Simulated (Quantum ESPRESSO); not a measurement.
# Magnetic state of DyMg3 from several starts, part 2 of 2

Does DyMg3 prefer parallel or opposed moments, or none?

Quantum ESPRESSO 7.5; PBE with U = 3.6 eV on Dy f (atomic projectors); plane waves with SSSP 1.3 efficiency PBE potentials, no spin-orbit coupling.

So far, absolute magnetization (μB): step 2 (run 1 (ferro +)) 4.64.

### 4. Start 3: antiferro q=(0,0,1/2) +−

This order needs a doubled cell of 8 atoms.

The input, pw.in:

```
&CONTROL
  calculation = 'scf'
  prefix = 'pwscf'
  outdir = './tmp'
  pseudo_dir = './pseudo'
  disk_io = 'nowf'
/
&SYSTEM
  ibrav = 0
  nat = 8
  ntyp = 3
  ecutwfc = 50
  ecutrho = 400
  nbnd = 37
  occupations = 'smearing'
  smearing = 'fd'
  degauss = 0.00734986
  nspin = 2
  starting_magnetization(1) = 0.25
  starting_magnetization(2) = -0.25
  starting_magnetization(3) = 0
/
&ELECTRONS
  conv_thr = 1.6d-08
  electron_maxstep = 150
  mixing_beta = 0.3
/
ATOMIC_SPECIES
Dy1   162.5000 Dy.paw.z_20.atompaw.wentzcovitch.v1.2.upf
Dy2   162.5000 Dy.paw.z_20.atompaw.wentzcovitch.v1.2.upf
Mg     24.3050 Mg.pbe-n-kjpaw_psl.0.3.0.UPF
CELL_PARAMETERS angstrom
   0.0000000000    3.6335000000    3.6335000000
   3.6335000000    0.0000000000    3.6335000000
   7.2670000000    7.2670000000    0.0000000000
ATOMIC_POSITIONS crystal
Dy1     0.0000000000    0.0000000000    0.0000000000
Dy2     0.0000000000    0.0000000000    0.5000000000
Mg      0.5000000000    0.5000000000    0.2500000000
Mg      0.5000000000    0.5000000000    0.7500000000
Mg      0.2500000000    0.2500000000    0.1250000000
Mg      0.2500000000    0.2500000000    0.6250000000
Mg      0.7500000000    0.7500000000    0.3750000000
Mg      0.7500000000    0.7500000000    0.8750000000
K_POINTS automatic
6 6 3 0 0 0
HUBBARD {atomic}
U Dy1-4f 3.6000
U Dy2-4f 3.6000
```

On the command line:

```
OMP_NUM_THREADS=1 mpirun -n 4 pw.x -nk 4 -in pw.in > pw.out
```

Log:

```text
     [... lines left out ...]
Program PWSCF v.7.5 starts
     [... lines left out ...]
     number of atoms/cell      =            8
     [... lines left out ...]
     number of electrons       =        52.00
     number of Kohn-Sham states=           37
     kinetic-energy cutoff     =      50.0000  Ry
     charge density cutoff     =     400.0000  Ry
     scf convergence threshold =      1.6E-08
     [... lines left out ...]
     12 Sym. Ops., with inversion, found
     [... lines left out ...]
     number of k points=    16  Fermi-Dirac smearing, width (Ry)=  0.0073
     [... lines left out ...]
     iteration #145     ecut=    50.00 Ry     beta= 0.30
     [... lines left out ...]
[key lines of the parts left out:]
total energy              =   -1756.21680845 Ry
total magnetization       =    -0.36 Bohr mag/cell
```

Wall time 31 min (4 MPI ranks of Arm Neoverse V1, shared host); peak memory 2.5 GiB.

Residual by cycle:

cycle, log10 residual and a bar from the least value:
```
        1        2.3 ##############################
       14        2.0 ############################
       27        0.8 ###################
       40       -2.0 
       53       -0.6 ##########
       66       -0.8 ########
       79        0.3 ################
       92       -1.4 ####
      105        0.3 ################
      118        0.2 ###############
      131       -0.3 ###########
      144       -0.6 #########
```

The run was cut off at its time limit.

After 144 cycles the residual stands at 0.24.

### 5. Run 4, typed as no spin polarisation

The input, pw.in:

```
&CONTROL
  calculation = 'scf'
  prefix = 'pwscf'
  outdir = './tmp'
  pseudo_dir = './pseudo'
  disk_io = 'nowf'
/
&SYSTEM
  ibrav = 0
  nat = 4
  ntyp = 2
  ecutwfc = 50
  ecutrho = 400
  nbnd = 21
  occupations = 'smearing'
  smearing = 'fd'
  degauss = 0.00734986
/
&ELECTRONS
  conv_thr = 8d-09
  electron_maxstep = 150
  mixing_beta = 0.3
/
ATOMIC_SPECIES
Dy    162.5000 Dy.paw.z_20.atompaw.wentzcovitch.v1.2.upf
Mg     24.3050 Mg.pbe-n-kjpaw_psl.0.3.0.UPF
CELL_PARAMETERS angstrom
   0.0000000000    3.6335000000    3.6335000000
   3.6335000000    0.0000000000    3.6335000000
   3.6335000000    3.6335000000    0.0000000000
ATOMIC_POSITIONS crystal
Dy      0.0000000000    0.0000000000    0.0000000000
Mg      0.5000000000    0.5000000000    0.5000000000
Mg      0.2500000000    0.2500000000    0.2500000000
Mg      0.7500000000    0.7500000000    0.7500000000
K_POINTS automatic
6 6 6 0 0 0
HUBBARD {atomic}
U Dy-4f 3.6000
```

Log:

```text
     [... lines left out ...]
Program PWSCF v.7.5 starts
     [... lines left out ...]
     number of atoms/cell      =            4
     [... lines left out ...]
     number of electrons       =        26.00
     number of Kohn-Sham states=           21
     kinetic-energy cutoff     =      50.0000  Ry
     charge density cutoff     =     400.0000  Ry
     scf convergence threshold =      8.0E-09
     [... lines left out ...]
     48 Sym. Ops., with inversion, found
     [... lines left out ...]
     number of k points=    16  Fermi-Dirac smearing, width (Ry)=  0.0073
     [... lines left out ...]
     iteration # 36     ecut=    50.00 Ry     beta= 0.30
     [... lines left out ...]
     Tr[ns(  1)] =   9.56277
     [... lines left out ...]
     the Fermi energy is     6.6468 ev
!    total energy              =    -877.70387671 Ry
     [... lines left out ...]
     estimated scf accuracy    <          1.3E-09 Ry
     smearing contrib. (-TS)   =      -0.02604926 Ry
     [... lines left out ...]
     convergence has been achieved in  36 iterations
```

Elapsed: 70 s, on 4 MPI ranks; peak memory 1.2 GiB; 4.6 min of CPU time.

This step gave:

- smearing term TS: 0.3544 eV
- final state: non-magnetic (no spin polarisation)

### 6. Ranking

An order is kept where moments of 0.15 μB or more survive with the typed signs; meshes match where a doubled cell samples the same k points as the first cell.

Orders:

```csv
start,final state,typed order kept,energy over the lowest (meV a seeded atom),largest site moment (μB),net moment (μB a cell of the first run),mesh matched,CPU time (s)
ferro +,ferromagnetic,yes,0,4.515,4.537,yes,580.6
no spin polarisation,non-magnetic,-,4928,0,0,yes,277.7
```

### 7. Occupations of the corrected shells in the lowest state

Occupations of the Hubbard shells:

```csv
block,type,shell,spin,electrons,occupation numbers
1,Dy,4f,up,7.001,1.000 1.000 1.000 1.001 1.001 1.001 1.001
1,Dy,4f,down,2.539,0.001 0.002 0.002 0.002 0.845 0.845 0.845
```

### 8. What came out

| Property | Result |
| --- | --- |
| state of the parallel start | ferromagnetic (from ferro +) |
| largest site moment | 4.52 μB |
| state without moments (under the same U) | 4928 meV a seeded atom higher |

What this shows: Under a U the spinless run pays the Hubbard penalty of a partly filled shell, so its energy overstates what forming the moments gains. No opposed start converged, so the orders are not ranked. Open 4f shells have many stationary orbital fillings, so the state need not be the lowest, and spin-only moments miss the orbital part. Energies are free energies at an electronic temperature of 1160 K, which lowers moments and differences where the moments are itinerant. Degenerate orbitals of a corrected shell are partly filled. Whether a state of lower symmetry lies under this one was not tested; under a U it often does.

[Logs and program files are shortened in this print: banners, set-up blocks, solver, clock and traceback lines can be left out without a mark of their own.]

[Logs are printed without paths, hosts, clocks, repeated set-up lines and the standing remarks that a program may print on its own settings, such as how far it seeks lower states.]

[Hosts, paths, dates, database ids (printed as entryN), source tags and the programs' standing remarks are cut or masked in the printed files.]

[Where a cell is said to come from a database of computed structures, the database is the Materials Project.]
